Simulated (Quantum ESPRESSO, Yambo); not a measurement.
# A GW chain in Yambo: RbCl (Pm-3m), part 2 of 3

Wanted: ground state, empty states, screening and self-energy for RbCl (Pm-3m).

Quantum ESPRESSO 7.5 and Yambo 5.3.0; LDA and many-body steps on it, plane waves. Known limits of the many-body steps: not at the basis limit; no spin-orbit coupling; coarse k mesh.

So far. Step 2 (Ground state): The gap is indirect, with the least direct gap 0.10 eV higher. Step 3 (Bands along the symmetry lines): The gap is 4.524 eV, as in the run before at this level.

### Step 4. Empty states on the mesh, 4×4×4 mesh, 97 bands

Level of this step: DFT, LDA, plane waves, norm-conserving pseudopotentials (Quantum ESPRESSO).

The sums over transitions need many empty states on a uniform mesh; this step solves for them.

pw.in reads:

```
&control
  calculation = 'nscf'
  prefix = 'x'
  outdir = 'o'
  pseudo_dir = 'pseudo'
/
&system
  ibrav = 0
  nat = 2
  ntyp = 2
  ecutwfc = 48.0
  nbnd = 97
  force_symmorphic = .true.
/
&electrons
  conv_thr = 1e-9
  electron_maxstep = 80
  diago_full_acc = .true.
  diago_thr_init = 5e-6
/
ATOMIC_SPECIES
  Rb 85.468 Rb.upf
  Cl 35.45 Cl.upf
CELL_PARAMETERS angstrom
  3.9359705100 0.0000000000 0.0000000000
  0.0000000000 3.9359705100 0.0000000000
  0.0000000000 0.0000000000 3.9359705100
ATOMIC_POSITIONS crystal
  Rb 0.0000000000 0.0000000000 0.0000000000
  Cl 0.5000000000 0.5000000000 0.5000000000
K_POINTS automatic
  4 4 4 0 0 0
```

On the command line:

```console
$ OMP_NUM_THREADS=1 mpirun -n 4 pw.x -nk 4 -in pw.in > pw.out
```

The program printed:

```text
[banner, memory and clock lines left out]
Program PWSCF v.7.5 starts

     Atomic positions and unit cell read from directory:
     o/x.save/

     Message from routine setup:
     using ibrav=0 with symmetry is DISCOURAGED, use correct ibrav instead

     G-vector sticks info

     bravais-lattice index     =            0
     lattice parameter (alat)  =       7.4379  a.u.
     unit-cell volume          =     411.4832 (a.u.)^3
     number of atoms/cell      =            2
     number of atomic types    =            2
     number of electrons       =        16.00
     number of Kohn-Sham states=           97
     kinetic-energy cutoff     =      48.0000  Ry
     charge density cutoff     =     192.0000  Ry
     Exchange-correlation= SLA  PW   NOGX NOGC
                           (   1   4   0   0   0   0   0)

     celldm(1)=   7.437906  celldm(2)=   0.000000  celldm(3)=   0.000000
     celldm(4)=   0.000000  celldm(5)=   0.000000  celldm(6)=   0.000000

     crystal axes: (cart. coord. in units of alat)
               a(1) = (   1.000000   0.000000   0.000000 )
               a(2) = (   0.000000   1.000000   0.000000 )
               a(3) = (   0.000000   0.000000   1.000000 )

     reciprocal axes: (cart. coord. in units 2 pi/alat)
               b(1) = (  1.000000  0.000000  0.000000 )
               b(2) = (  0.000000  1.000000  0.000000 )
               b(3) = (  0.000000  0.000000  1.000000 )
     Pseudo is Norm-conserving + core correction, Zval =  9.0
     Generated using ONCVPSP code by D. R. Hamann
     Using radial grid of 2226 points,  6 beta functions with:
     Pseudo is Norm-conserving + core correction, Zval =  7.0
     Generated using ONCVPSP code by D. R. Hamann
     Using radial grid of 1016 points,  6 beta functions with:
     Rb                9.00    85.46800     Rb( 1.00)
     Cl                7.00    35.45000     Cl( 1.00)

     48 Sym. Ops., with inversion, found

   Cartesian axes

     site n.     atom                  positions (alat units)
         1        Rb     tau(   1) = (   0.0000000   0.0000000   0.0000000  )
         2        Cl     tau(   2) = (   0.5000000   0.5000000   0.5000000  )

     number of k points=    10
                       cart. coord. in units 2pi/alat
        k(    1) = (   0.0000000   0.0000000   0.0000000), wk =   0.0312500
        k(    2) = (   0.0000000   0.0000000   0.2500000), wk =   0.1875000
        k(    3) = (   0.0000000   0.0000000  -0.5000000), wk =   0.0937500
[...]
k(    9) = (   0.2500000  -0.5000000  -0.5000000), wk =   0.1875000
        k(   10) = (  -0.5000000  -0.5000000  -0.5000000), wk =   0.0312500

     Dense  grid:    18613 G-vectors     FFT dimensions: (  36,  36,  36)

     The potential is recalculated from file :
     o/x.save/charge-density

     Starting wfcs are    9 randomized atomic wfcs +   88 random wfcs

     Band Structure Calculation

     End of band structure calculation

          k = 0.0000 0.0000 0.0000 (  2325 PWs)   bands (ev):

   -22.0811  -9.9243  -5.9892  -5.9892  -5.9892   2.3071   2.3071   2.3071
     6.9272   8.3314   8.3314  13.2330  13.2330  13.2330  16.0796  16.0796
    18.2075  18.2075  18.2075  19.6885  19.6885  19.6885  19.7414  19.7414
[...]
73.2011

          k = 0.0000 0.0000 0.2500 (  2308 PWs)   bands (ev):

[...]
74.6730

          k = 0.0000 0.0000-0.5000 (  2360 PWs)   bands (ev):

[...]
64.8188  64.8527  66.2644  66.2644  66.4340  66.4340  67.7928  67.7928
    67.9518  67.9518  69.4002  69.4463  69.6140  70.7638  70.7700  71.4860
    71.8035

          k = 0.0000 0.2500 0.2500 (  2318 PWs)   bands (ev):

     [... further k-points ...]

     highest occupied, lowest unoccupied level (ev):     2.4037    6.9272

     XML data file, pseudopotentials, collected wavefunctions
```

The job ended after 6 s (4 MPI ranks of Arm Neoverse V1, shared host; peak memory 0.3 GiB).

Numbers from this step:

| Quantity | Value |
| --- | --- |
| gap | 4.524 eV |
| k of the valence top | 0, -0.5, -0.5 |
| k of the conduction bottom | 0, 0, 0 |
| least direct gap | 4.620 eV |
| k points computed | 10 |
| lowest point of the top converged band, above the valence top | 68.8368 eV |

On this mesh the gap is 4.524 eV.

### Step 5. Conversion and set-up

This step: Yambo 5.3.0; conversion and set-up on LDA, plane waves, norm-conserving pseudopotentials.

The states are converted to the many-body program's format and the q mesh is built.

On the command line:

```console
$ (cd o/x.save; p2y > p2y.log; mv SAVE ../..); yambo > setup.log
```

The program printed:

```text
 Yambo, version 5.3.0

 [02] CORE Variables Setup
 =========================

  [02.01] Unit cells
  ==================

  Cell kind             :  CUB
  Atoms in the cell     :  Rb  Cl
  number of Rb atoms    :  1
  number of Cl atoms    :  1

  List of atomic masses
  Mass of Rb    :  85.46800
  Mass of Cl    :  35.45000

  List of atomic coordinates    : [cc]
  Rb1       :  0.000000  0.000000  0.000000  order 1
  Cl1       :  3.718953  3.718953  3.718953  order 2

  Alat factors          :  7.437906  7.437906  7.437906 [a.u.]
  Direct lattice volume :  411.4832 [a.u.]
  Direct lattice vectors:  A[ 1 ]  A[ 2 ]  A[ 3 ]
   A[ 1 ]:  1.000000  0.000000  0.000000  [iru]
   7.437906  0.000000  0.000000  [cc]
   A[ 2 ]:  0.000000  1.000000  0.000000  [iru]
   0.000000  7.437906  0.000000  [cc]
   A[ 3 ]:  0.000000  0.000000  1.000000  [iru]
   0.000000  0.000000  7.437906  [cc]

  Recip. lattice volume :  0.602820 [a.u.]
  Recip. lattice vectors:  B[ 1 ]  B[ 2 ]  B[ 3 ]
   B[ 1 ]:  1.000000  0.000000  0.000000  [iku]
   0.844752  0.000000  0.000000  [cc]
   B[ 2 ]:  0.000000  1.000000  0.000000  [iku]
   0.000000  0.844752  0.000000  [cc]
   B[ 3 ]:  0.000000  0.000000  1.000000  [iku]
   0.000000  0.000000  0.844752  [cc]

  [02.02] Symmetries
  ==================

  Inversion symmetry    : yes
  Spatial inversion     : yes
  Inversion index       :  25
  K-space Time-reversal : no
  Magnetic symmetries   : no
  Group table correct   : yes
  Symmetries units      :  [cc]

   [S  1]:  1.000000  0.000000  0.000000  0.000000  1.000000  0.000000  0.000000  0.000000  1.000000
   [S  2]: -1.000000  0.000000  0.000000  0.000000 -1.000000  0.000000  0.000000  0.000000  1.000000
   [S  3]: -1.000000  0.000000  0.000000  0.000000  1.000000  0.000000  0.000000  0.000000 -1.000000
[...]
[... 36 further rows ...]
   [S 47]:  0.000000  1.000000  0.000000  0.000000  0.000000 -1.000000  1.000000  0.000000  0.000000
   [S 48]:  0.000000 -1.000000  0.000000  0.000000  0.000000  1.000000  1.000000  0.000000  0.000000

  [02.03] Reciprocal space
  ========================

  nG shells         :  227
  nG charge         :  18613
  nG WFs            :  3062
  nC WFs            :  2360
  G-vecs. in first 22 shells:  [ Number ]
     1    7   19   27   33   57   81   93  123
    147   171   179   203   251   257   305   341   365
    389   437   461   485
  ...
  Shell energy in first 22 shells:  [ mHa ]
    0.00000      356.803      713.606      1070.41      1427.21      1784.01      2140.82      2854.42      3211.23
    3568.03      3924.83      4281.63      4638.44      4995.24      5708.85      6065.65      6422.45      6779.25
    7136.06      7492.86      7849.66      8563.27
  ...

  [02.04] K-grid lattice
  ======================

  Compatible Grid is   : 3D
  Base K vectors       :  K_min[ 1 ]  K_min[ 2 ]  K_min[ 3 ]
[...]
IBZ K-points                                      :  10
  BZ  K-points                                      :   64

  K/Q-points units:
  rlu = crystal or reduced units; cc = cartesian coordinates; iku = interal k-units

  K [ 1]         [rlu]:  0.000000  0.000000  0.000000
         WF components:  2325
  K [ 2]         [rlu]:  0.000000  0.000000  0.250000
         WF components:  2308
  K [ 3]         [rlu]:  0.000000  0.000000 -0.500000
         WF components:  2360
[...]
K [ 8]         [rlu]:  0.250000  0.250000 -0.500000
[...]
K [ 9]         [rlu]:  0.250000 -0.500000 -0.500000
         WF components:  2324
  K [10]         [rlu]: -0.500000 -0.500000 -0.500000
         WF components:  2320

  [02.05] Energies & Occupations
  ==============================

  [X] === General ===
  [X] Electronic Temperature                        :  0.000000  0.000000 [eV K]
  [X] Bosonic    Temperature                        :  0.000000  0.000000 [eV K]
  [X] Finite Temperature mode                       : no
  [X] El. density                                   :  0.26240E+24 [cm-3]
  [X] Fermi Level                                   :  2.403664 [eV]

  [X] === Gaps and Widths ===
  [X] Conduction Band Min                           :  4.523523 [eV]
  [X] Valence Band Max                              :  0.000000 [eV]
  [X] Filled Bands                                  :   8
  [X] Empty Bands                                   :    9   97
  [X] Direct Gap                                    :  4.620108 [eV]
  [X] Direct Gap localized at k                     :  1
  [X] Indirect Gap                                  :  4.523523 [eV]
  [X] Indirect Gap between kpts                     :   6   1
  [X] Last valence band width                       :  1.274459 [eV]
  [X] 1st conduction band width                     :  4.785689 [eV]

  E @ K [ 1]:  [eV]
  -24.48479 -12.32794  -8.39288  -8.39288  -8.39288  -0.09658  -0.09658  -0.09658
    4.52352   5.92770   5.92770  10.82938  10.82938  10.82938  13.67589  13.67589
  occ @ K [ 1]
   2.000000  2.000000  2.000000  2.000000  2.000000  2.000000  2.000000  2.000000
[...]
E @ K [ 2]:  [eV]
[...]
occ @ K [ 2]
[...]
E @ K [ 3]:  [eV]
[...]
occ @ K [ 3]
[...]
E @ K [ 8]:  [eV]
[...]
occ @ K [ 8]
[...]
E @ K [ 9]:  [eV]
[...]
occ @ K [ 9]
[...]
E @ K [10]:  [eV]
[...]
occ @ K [10]
   2.000000  2.000000  2.000000  2.000000  2.000000  2.000000  2.000000  2.000000
   0.000000  0.000000  0.000000  0.000000  0.000000  0.000000  0.000000  0.000000

 [03] Transferred momenta grid and indexing
 ==========================================

 IBZ Q-points                                      :  10
 BZ  Q-points                                      :   64

 K/Q-points units:
 rlu = crystal or reduced units; cc = cartesian coordinates; iku = interal k-units

 Q [ 1]         [rlu]:  0.000000  0.000000  0.000000
 Q [ 2]         [rlu]:  0.000000  0.000000  0.250000
 Q [ 3]         [rlu]:  0.000000  0.000000 -0.500000
[...]
Q [ 8]         [rlu]:  0.250000  0.250000 -0.500000
 Q [ 9]         [rlu]:  0.250000 -0.500000 -0.500000
 Q [10]         [rlu]: -0.500000 -0.500000 -0.500000

  [03.01] X indexes
  =================

   [03.01.01] Sigma indexes
   ========================

 [06] Game Over & Game summary
```

(Part 2 of 3 ends here.)

[Paths, hosts, dates, memory and timing lines, banners, echoed tables and standing remarks are left out of the program output.]

[Logs are printed without paths, hosts, clocks, repeated set-up lines and the standing remarks that a program may print on its own settings, such as how far it seeks lower states.]

[Runs of the session that timed out or met a known fault of the program may be left out.]

[Hosts, paths, dates, database ids (printed as entryN), source tags and the programs' standing remarks are cut or masked in the printed files.]
